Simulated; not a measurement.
# Calculated records

```cif
data_mgo2
_symmetry_space_group_name_H-M 'R-3m:H'
_symmetry_Int_Tables_number 166
_cell_length_a 3.1431
_cell_length_b 3.1431
_cell_length_c 10.3349
_cell_angle_alpha 90.000
_cell_angle_beta 90.000
_cell_angle_gamma 120.000
_cell_volume 88.42
loop_
_atom_site_label
_atom_site_type_symbol
_atom_site_symmetry_multiplicity
_atom_site_Wyckoff_symbol
_atom_site_fract_x
_atom_site_fract_y
_atom_site_fract_z
_atom_site_occupancy
Mg1 Mg 3 a 0.00000 0.00000 0.00000 1
O1 O 6 c 0.66667 0.33333 0.76248 1
_calc_subject 'MgO2 (R-3m): phonons and vibrational spectra'
_calc_method 'DFT PBEsol+D3(BJ), scalar-relativistic, plane waves, PAW'
_calc_program 'unnamed code'
_calc_settings_of_one_run 'cutoff 420 eV, 9×9×9 k-mesh, 3×3×3 q-mesh, fixed occupations'
_calc_cost '4 runs, 4.7 min in all on 4 threads of Arm Neoverse V1, shared host (the runs of this entry)'
_calc_notes 'The program’s warnings: phonon interpolation lacks quadrupole term. The program warns that the interpolation holds no quadrupole term, so branches close to Γ can be off in this crystal. In the phonons the program treats the change of the C6 weights of the dispersion term with coordination only in part. These are harmonic frequencies at zero temperature: anharmonic shifts, linewidths and thermal expansion are left out.'
_calc_space_group_after_relaxation_within_0p01_a 'R-3m'
_calc_volume_per_atom '9.82 Å³'
_calc_gap_on_the_k_mesh '2.61 eV'
_calc_highest_optical_mode_at_the_zone_centre_no_lo_to_term '967 cm⁻¹'
_calc_top_of_the_zone_centre_spectrum_with_the_field '967 cm⁻¹'
_calc_lowest_optical_zone_centre_mode '306 cm⁻¹'
_calc_mean_high_frequency_dielectric_constant '3.20'
_calc_mean_static_dielectric_constant '6.14'
_calc_largest_born_charge_third_of_the_trace '2.03 e'
_calc_lowest_mode_on_the_q_mesh_acoustic_modes_at_gamma_apart '90.1 cm⁻¹'
_calc_highest_frequency_on_the_path_or_at_a_solved_wavevector '967 cm⁻¹'
_calc_zero_point_energy_per_atom '76.2 meV'
_calc_heat_capacity_at_300_k '18.2 J/(mol atoms K)'
_calc_vibrational_entropy_at_300_k '15.2 J/(mol atoms K)'
_calc_debye_temperature_second_moment '857 K'
_calc_imaginary_modes_on_the_3x3x3_q_mesh 'none'
```

[Logs are printed without paths, hosts, clocks, repeated set-up lines and the standing remarks that a program may print on its own settings, such as how far it seeks lower states.]

[Hosts, paths, dates, database ids (printed as entryN), source tags and the programs' standing remarks are cut or masked in the printed files.]
